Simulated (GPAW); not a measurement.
Two runs on ZrSe3 (P2_1/m).

```xyz
8
Lattice="5.4109 0.0000 0.0000 0.0000 3.7488 0.0000 -1.2294 0.0000 9.3636" Properties=species:S:1:pos:R:3 pbc="T T T"
Zr    0.7356    0.9372    6.1425
Zr    3.4459    2.8116    3.2211
Se    3.4420    0.9372    5.1875
Se    0.7395    2.8116    4.1762
Se    2.2535    0.9372    1.6293
Se    1.9280    2.8116    7.7344
Se    4.5971    0.9372    1.5825
Se   -0.4156    2.8116    7.7812
```

The cell and positions come from the Crystallography Open Database and are kept as given unless a step says otherwise.

The first (GPAW, G0W0 on LDA, PAW, 4×4×2 mesh, 308 bands, screening to 80 eV, Godby-Needs plasmon pole) moved the gap on the mesh from 0.31 eV to 0.92 eV.

Question: What gap does the second give (GPAW, G0W0 with rALDA vertex on LDA, PAW, 4×4×2 mesh, 143 bands, screening to 48 eV, Godby-Needs plasmon pole)?

0.88 eV, that is −0.03 eV from the first. 

These stock PAW sets were not made for GW; the filled d or f shell of Se lies in the frozen core, which bears on start and correction.

In the G0W0 with rALDA vertex run levels were corrected at 3 k points alone, so a gap called «on the mesh» is the least over those, and an edge elsewhere would be missed.

Measured cost of this study's runs, whether or not they are used above (GPAW, LDA, ZrSe3, 8 atoms, cutoff 450 eV), all on 8 MPI ranks of Arm Neoverse V1, shared host:

| run | k-mesh | bands | screening cutoff | frequencies | wall time |
| --- | --- | --- | --- | --- | --- |
| SCF | 4×6×4 | – | – | – | 83 s |
| states at fixed density | 4×4×2 | 318 | – | – | 4.4 min |
| GW | 4×4×2 | 308 | 80 eV | plasmon pole | 39 min |
| GW | 4×4×2 | 143 | 48 eV | plasmon pole | 9.2 min |

Each time is that of one step. Some steps read the files of earlier runs, which need not all be listed here.

[Paths, hosts, dates, memory and timing lines, banners, echoed tables and standing remarks are left out of the program output.]

[Logs are printed without paths, hosts, clocks, repeated set-up lines and the standing remarks that a program may print on its own settings, such as how far it seeks lower states.]

[Runs of the session that timed out or met a known fault of the program may be left out.]

[Hosts, paths, dates, database ids (printed as entryN), source tags and the programs' standing remarks are cut or masked in the printed files.]
